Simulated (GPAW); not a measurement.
# Core-hole calculation of the B K edge in B on a As site (antisite) in BAs

What would an atomic-resolution core-loss or X-ray measurement see at and around this defect? System: B on a As site (antisite) in BAs.

Calculated with GPAW 26.7.0; X-ray absorption from dipole matrix elements to empty bands, plane-wave PAW PBE.

### Step 1. The starting structure

The cell holds 16 atoms: 9 B and 7 As. Cell: a = 6.756 Å, b = 6.756 Å, c = 6.756 Å, α = 60.0°, β = 60.0°, γ = 60.0°. It derives from BAs. B on a As site (antisite), neutral, in a 16-site supercell of BAs.

As a file:

```xyz
16
Lattice="0.0000 4.7770 4.7770 4.7770 0.0000 4.7770 4.7770 4.7770 0.0000" Properties=species:S:1:pos:R:3 pbc="T T T"
B     3.5827    3.5827    3.5827
As    5.9713    5.9713    3.5827
As    5.9713    3.5827    5.9713
As    3.5827    5.9713    5.9713
As    8.3598    5.9713    5.9713
As    5.9713    8.3598    5.9713
As    5.9713    5.9713    8.3598
As    8.3598    8.3598    8.3598
B     0.0000    0.0000    0.0000
B     2.3885    2.3885    0.0000
B     2.3885    0.0000    2.3885
B     0.0000    2.3885    2.3885
B     4.7770    2.3885    2.3885
B     2.3885    4.7770    2.3885
B     2.3885    2.3885    4.7770
B     4.7770    4.7770    4.7770
```

### Step 2. Relaxation

Bond lengths around the absorber set the edge shape, so the atoms are relaxed before any spectrum.

Input file relax.py:

```python
import numpy as np
from ase import Atoms
from ase.parallel import parprint, paropen
from gpaw import GPAW, PW, FermiDirac, Mixer, MixerDif, setup_paths
from ase.optimize import BFGS

atoms = Atoms('BAs7B8',
    cell=[[0, 4.777, 4.777],
     [4.777, 0, 4.777],
     [4.777, 4.777, 0]],
    scaled_positions=[[0.375, 0.375, 0.375],
     [0.375, 0.375, 0.875],
     [0.375, 0.875, 0.375],
     [0.875, 0.375, 0.375],
     [0.375, 0.875, 0.875],
     [0.875, 0.375, 0.875],
     [0.875, 0.875, 0.375],
     [0.875, 0.875, 0.875],
     [0, 0, 0],
     [0, 0, 0.5],
     [0, 0.5, 0],
     [0.5, 0, 0],
     [0, 0.5, 0.5],
     [0.5, 0, 0.5],
     [0.5, 0.5, 0],
     [0.5, 0.5, 0.5]],
    pbc=True)
atoms.calc = GPAW(legacy_gpaw=True, mode=PW(400), xc='PBE', setups={},
    kpts={'size': (3, 3, 3), 'gamma': True}, occupations=FermiDirac(0.08),
    charge=0, mixer=Mixer(0.1, 5, 50), maxiter=150,
    convergence={'density': 0.0001}, txt='relax.txt')
steps = []
opt = BFGS(atoms, logfile='-')
opt.attach(lambda: steps.append([atoms.get_potential_energy(), float(np.linalg.norm(atoms.get_forces(), axis=1).max())]))
done = opt.run(fmax=0.06, steps=35)
out = dict(done=bool(done), steps=steps, frac=atoms.get_scaled_positions().tolist())
import json
with paropen('out.json', 'w') as f:
    json.dump(out, f)
```

Run with:

```
> OMP_NUM_THREADS=1 mpirun -n 4 gpaw python relax.py
```

Numbers of over 12 decimals in the logs are rounded to 6 here.

The program printed:

```text
Input parameters:
  convergence: {density: 0.0001}
  kpts: {gamma: True,
         size: (3, 3, 3)}
  maxiter: 150
  mixer: {backend: pulay,
          beta: 0.1,
          method: separate,
          nmaxold: 5,
          weight: 50}
  mode: {ecut: 400.0,
         name: pw}
  occupations: {fixmagmom: False,
                name: fermi-dirac,
                width: 0.08}
  xc: PBE

Initialize ...

[... PAW data sets ...]
[...]
Forces in eV/Ang:
[...]
14 B    -0.00891   -0.00891    0.00892
 15 B     0.00892    0.00892    0.00892
Step     Time          Energy          fmax
BFGS:    0 20:23:18      -89.777254        1.915957
BFGS:    1 20:23:24      -89.975364        1.698935
BFGS:    2 20:23:33      -90.597465        0.306356
BFGS:    3 20:23:39      -90.612882        0.104700
BFGS:    4 20:23:43      -90.614357        0.085214
BFGS:    5 20:23:47      -90.615216        0.037512
[key lines of the parts left out:]
Converged after 7 iterations.
Dipole moment: (23.493250, 23.493250, 23.493250) |e|*Ang
Free energy:    -90.615216
Fermi level: 6.79920
```

Elapsed: 42 s, on 4 MPI ranks of Arm Neoverse V1, shared host; peak memory 0.23 GiB; 2.8 min of CPU time.

In 5 steps the energy fell by 842 meV (energies extrapolated to zero smearing) and the largest force to 0.037 eV/Å. Atom 16 (B; the text counts from 1, the script from 0) is among those that moved most, by 0.20 Å.

### Step 3. The field without a hole

A plain self-consistent run shows whether there is a gap, which decides the set-up of the core-hole run.

Input file scf.py:

```python
import numpy as np
from ase import Atoms
from ase.parallel import parprint, paropen
from gpaw import GPAW, PW, FermiDirac, Mixer, MixerDif, setup_paths
from gpaw.test import gen
setup_paths.insert(0, '.')
gen('B', name='nch1s', xcname='PBE', corehole=(1, 0, 0), write_xml=True)
from gpaw.mpi import world
world.barrier()

atoms = Atoms('BAs7B8',
    cell=[[0, 4.777, 4.777],
     [4.777, 0, 4.777],
     [4.777, 4.777, 0]],
    scaled_positions=[[0.3749997, 0.3749997, 0.3749997],
     [0.3758533, 0.3758533, 0.8741466],
     [0.3758533, 0.8741466, 0.3758533],
     [0.8741466, 0.3758533, 0.3758533],
     [0.3758533, 0.8741467, 0.8741467],
     [0.8741467, 0.3758533, 0.8741467],
     [0.8741467, 0.8741467, 0.3758533],
     [0.875, 0.875, 0.875],
     [0.0005433, 0.0005433, 0.0005433],
     [0.0005432, 0.0005432, 0.4983705],
     [0.0005432, 0.4983705, 0.0005432],
     [0.4983705, 0.0005432, 0.0005432],
     [0.0370543, 0.4876485, 0.4876485],
     [0.4876485, 0.0370543, 0.4876485],
     [0.4876485, 0.4876485, 0.0370543],
     [0.4876483, 0.4876483, 0.4876483]],
    pbc=True)
atoms.calc = calc = GPAW(legacy_gpaw=True, mode=PW(400), xc='PBE', setups={0: 'nch1s'},
    kpts={'size': (5, 5, 5), 'gamma': True}, occupations=FermiDirac(0.05),
    charge=0, mixer=Mixer(0.1, 5, 50), maxiter=150,
    convergence={'density': 0.0001}, txt='scf.txt')
energy = atoms.get_potential_energy() + calc.get_reference_energy()
ef = calc.get_fermi_level()
out = dict(energy=energy, fermi=ef, forces=atoms.get_forces().tolist())
parprint(f'all-electron energy {energy:.4f} eV, Fermi level {ef:.4f} eV')
ev = np.array([[calc.get_eigenvalues(k, s) for k in range(len(calc.get_ibz_k_points()))] for s in range(calc.get_number_of_spins())])
out['homo'], out['lumo'], out['counts'] = ev[ev < ef].max(), ev[ev > ef].min(), sorted(set((ev < ef).sum((0, 2)).tolist()))
out['filled'] = (ev[:, 0] < ef).sum(1).tolist()
import json
with paropen('out.json', 'w') as f:
    json.dump(out, f)
```

Run with:

```
> OMP_NUM_THREADS=1 mpirun -n 4 gpaw python scf.py
```

The program printed:

```text
Input parameters:
  convergence: {density: 0.0001}
  kpts: {gamma: True,
         size: (5, 5, 5)}
  maxiter: 150
  mixer: {backend: pulay,
          beta: 0.1,
          method: separate,
          nmaxold: 5,
          weight: 50}
  mode: {ecut: 400.0,
         name: pw}
  occupations: {fixmagmom: False,
                name: fermi-dirac,
                width: 0.05}
  setups: {0: nch1s}
  xc: PBE

Initialize ...

[... PAW data sets ...]

Reference energy: -436546.221370  # eV

Spin-paired calculation

[... convergence settings ...]
Symmetries present (total): 6
  [... symmetry matrices ...]

125 k-points: 5 x 5 x 5 Monkhorst-Pack grid
19 k-points in the irreducible part of the Brillouin zone
       k-points in crystal coordinates                weights
   0:     0.00000000    0.00000000    0.00000000          1/125
   1:     0.20000000    0.00000000   -0.20000000          6/125
   2:     0.20000000    0.00000000    0.00000000          6/125
   3:     0.20000000    0.20000000   -0.20000000          6/125
   4:     0.20000000    0.20000000    0.00000000          6/125
   5:     0.20000000    0.20000000    0.20000000          2/125
   6:     0.40000000   -0.20000000   -0.20000000          6/125
   7:     0.40000000    0.00000000   -0.40000000          6/125
   8:     0.40000000    0.00000000   -0.20000000         12/125
   9:     0.40000000    0.00000000    0.00000000          6/125
          ...
  18:     0.40000000    0.40000000    0.40000000          2/125

Wave functions: Plane wave expansion
  Cutoff energy: 400.000 eV
  Number of coefficients (min, max): 3839, 3988
  Pulay-stress correction: 0.000000 eV/Ang^3 (de/decut=0.000000)
  Using FFTW library
  Wavefunction extrapolation:
    Improved wavefunction reuse through dual PAW basis

Occupation numbers: Fermi-Dirac:
  width: 0.0500  # eV

Eigensolver
   Davidson(niter=2)

Densities:
  Coarse grid: 32*32*32 grid
  Fine grid: 64*64*64 grid
  Total Charge: 0.000000

Density mixing:
  Method: separate
  Backend: pulay
  Linear mixing parameter: 0.1
  old densities: 5
  Width of damping distribution: 1.1
  Damping of long wavelength oscillations: 50

[... Hamiltonian set-up ...]
Number of atoms: 16
Number of atomic orbitals: 64
Number of bands in calculation: 42
Number of valence electrons: 62
Bands to converge: occupied

... initialized

Initializing position-dependent things.

Density initialized from atomic densities
Creating initial wave functions:
  42 bands from LCAO basis set

                                 As
                          As

                           As
                    As         As

                        As
                     B    As
               B
                B B

         B          B
             B

              B
       B

Atomic positions and initial magnetic moments

Positions:
   0 B      3.582747    3.582747    3.582747    ( 0.0000,  0.0000,  0.0000)
   1 As     5.971250    5.971250    3.590902    ( 0.0000,  0.0000,  0.0000)
   2 As     5.971250    3.590902    5.971250    ( 0.0000,  0.0000,  0.0000)
   3 As     3.590902    5.971250    5.971250    ( 0.0000,  0.0000,  0.0000)
   4 As     8.351598    5.971250    5.971250    ( 0.0000,  0.0000,  0.0000)
   5 As     5.971250    8.351598    5.971250    ( 0.0000,  0.0000,  0.0000)
   6 As     5.971250    5.971250    8.351598    ( 0.0000,  0.0000,  0.0000)
[...]
13 B      2.506505    4.658994    2.506505    ( 0.0000,  0.0000,  0.0000)
  14 B      2.506505    2.506505    4.658994    ( 0.0000,  0.0000,  0.0000)
  15 B      4.658992    4.658992    4.658992    ( 0.0000,  0.0000,  0.0000)

Unit cell:
           periodic     x           y           z      points  spacing
  1. axis:    yes    0.000000    4.777000    4.777000    32     0.1724
  2. axis:    yes    4.777000    0.000000    4.777000    32     0.1724
  3. axis:    yes    4.777000    4.777000    0.000000    32     0.1724

  Lengths:   6.755698   6.755698   6.755698
  Angles:   60.000000  60.000000  60.000000

Effective grid spacing dv^(1/3) = 0.1881

iter:   1   -94.985117
iter:   2   -92.975239   -1.61  -0.75
iter:   3   -90.825615   -0.88  -0.83
iter:   4   -90.626110   -1.83  -1.20
iter:   5   -90.505139   -2.16  -1.30
iter:   6   -90.547149   -2.37  -1.56
iter:   7   -90.498698   -2.43  -1.78
iter:   8   -90.492011   -2.90  -2.12
iter:   9   -90.484141c  -3.79  -2.27
iter:  10   -90.484616c  -3.79  -2.59
iter:  11   -90.483455c  -4.99  -2.69
iter:  12   -90.483289c  -4.83  -3.05
iter:  13   -90.483268c  -6.45  -3.49
iter:  14   -90.483264c  -7.20  -3.65
iter:  15   -90.483264c  -6.54  -3.70
iter:  16   -90.483265c  -6.91  -3.90
iter:  17   -90.483265c  -7.30  -4.17c
iter:  18   -90.483266c  -8.12c -4.31c

Converged after 18 iterations.

Dipole moment: (23.496318, 23.496318, 23.496318) |e|*Ang

Energy contributions relative to reference atoms: (reference = -436546.221370)

Kinetic:       +108.417703
Potential:      -99.282906
External:        +0.000000
XC:             -99.519627
Entropy (-ST):   -0.032151
Local:           -0.082360
SIC:             +0.000000
--------------------------
Free energy:    -90.499341
Extrapolated:   -90.483266

Showing only first 2 kpts
 Kpt  Band  Eigenvalues  Occupancy
  0    29      7.71338    0.00000
  0    30      7.71338    0.00000
  0    31      7.71339    0.00000
  0    32      8.78516    0.00000

  1    29      5.62971    2.00000
  1    30      6.22050    1.99704
  1    31      7.41886    0.00000
  1    32      9.32903    0.00000

Fermi level: 6.54617

No gap
No difference between direct/indirect transitions

Forces in eV/Ang:
  0 B     0.00000    0.00000    0.00000
  1 As   -0.00001   -0.00001   -0.00805
  2 As   -0.00001   -0.00805   -0.00001
  3 As   -0.00805   -0.00001   -0.00001
  4 As    0.00803   -0.00000   -0.00000
  5 As   -0.00000    0.00803   -0.00000
  6 As   -0.00000   -0.00000    0.00803
[...]
13 B    -0.02857    0.02859   -0.02857
 14 B    -0.02857   -0.02857    0.02859
 15 B     0.02859    0.02859    0.02859
Scalar-relativistic atomic PBE calculation for B (Boron, Z=5)
Core hole in 1s state (1s occupation: 2.0)
300 radial gridpoints.
|------------------------------------------------|
|------------------------------------------------|
[... the atom generator's iteration count ...]

Energy contributions:
-------------------------
Kinetic:      +24.518211
XC:            -3.799311
Potential:    -45.322190
-------------------------
Total:        -24.603290

state      eigenvalue         ekin         rmax
-----------------------------------------------
1s^2.0 :    -6.636470    10.846863        0.210
2s^2.0 :    -0.347030     1.046423        1.517
2p^1.0 :    -0.132526     0.731638        1.578
-----------------------------------------------
(units: Bohr and Hartree)

Generating PAW setup
Kinetic energy of the core from tauc = 21.700730
Cutoffs:
rc(s)=1.200
rc(p)=1.200
rc(d)=1.200
rc(vbar)=1.080
rc(comp)=1.200
rc(nct)=1.200

Kinetic energy of the core states: 21.693726
Charge: 0.0
Core electrons: 2.0
Valence electrons: 3.0
Pseudo-core charge: 0.111564
Shape function alpha=6.944
Pseudo-electron charge 3.104757
state    eigenvalue         norm
--------------------------------
2s(2) :    -0.347030     1.005232
*s    :     0.652970
2p(1) :    -0.132526     0.982729
*p    :     0.867474
*d    :     0.000000
--------------------------------

Diagonalizing with gridspacing h=0.050

state   all-electron     PAW
-------------------------------
2s:      -0.347030    -0.347449
2p:      -0.132526    -0.132867
*d:                    0.040435
*f:                    0.071313
-------------------------------
all-electron energy -436636.7046 eV, Fermi level 6.5462 eV
```

It took 28 s on 4 MPI ranks; peak memory 0.27 GiB.

The mesh shows no gap, so the system is treated as a metal and the core electron is put at the Fermi level (neutral cell).

### Step 4. Reference energy of the cell

The photon energy needs a difference of total energies, so the cell and mesh of the coming hole run are first run without a hole.

scf.py, as its differences from that of step 3:

```diff
@@ -32,3 +32,3 @@
 atoms.calc = calc = GPAW(legacy_gpaw=True, mode=PW(400), xc='PBE', setups={0: 'nch1s'},
-    kpts={'size': (5, 5, 5), 'gamma': True}, occupations=FermiDirac(0.05),
+    kpts={'size': (4, 4, 4), 'gamma': True}, occupations=FermiDirac(0.1),
     charge=0, mixer=Mixer(0.1, 5, 50), maxiter=150,
```

The program printed:

```text
Input parameters:
  convergence: {density: 0.0001}
  kpts: {gamma: True,
         size: (4, 4, 4)}
  maxiter: 150
  mixer: {backend: pulay,
          beta: 0.1,
          method: separate,
          nmaxold: 5,
          weight: 50}
  mode: {ecut: 400.0,
         name: pw}
  occupations: {fixmagmom: False,
                name: fermi-dirac,
                width: 0.1}
  setups: {0: nch1s}
  xc: PBE

Initialize ...

[...]
2s(2) :    -0.347030     1.005232
*s    :     0.652970
2p(1) :    -0.132526     0.982729
*p    :     0.867474
*d    :     0.000000
--------------------------------

Diagonalizing with gridspacing h=0.050

state   all-electron     PAW
-------------------------------
2s:      -0.347030    -0.347449
2p:      -0.132526    -0.132867
*d:                    0.040435
*f:                    0.071313
-------------------------------
all-electron energy -436636.7397 eV, Fermi level 6.5461 eV
[key lines of the parts left out:]
Converged after 17 iterations.
Dipole moment: (23.488595, 23.488595, 23.488595) |e|*Ang
Free energy:    -90.570993
Fermi level: 6.54605
```

Run time: 22 s. Hardware: 4 MPI ranks; peak memory 0.26 GiB.

Reference energy: -436636.740 eV with the cores included.

(Part 1 of 2 ends here.)

[Banner, clock and machine lines of the logs are left out without a mark of their own.]

[Logs are printed without paths, hosts, clocks, repeated set-up lines and the standing remarks that a program may print on its own settings, such as how far it seeks lower states.]

[Hosts, paths, dates, database ids (printed as entryN), source tags and the programs' standing remarks are cut or masked in the printed files.]

[Lists of maxima count a maximum above −3 eV only where it reaches 4 % of the highest in the window and stands out from its surroundings by 2 % of it (1.5 % where it reaches 55 %); shoulders and weaker maxima are passed over, and of the rest the first, up to two pre-edge ones and the few strongest are named.]
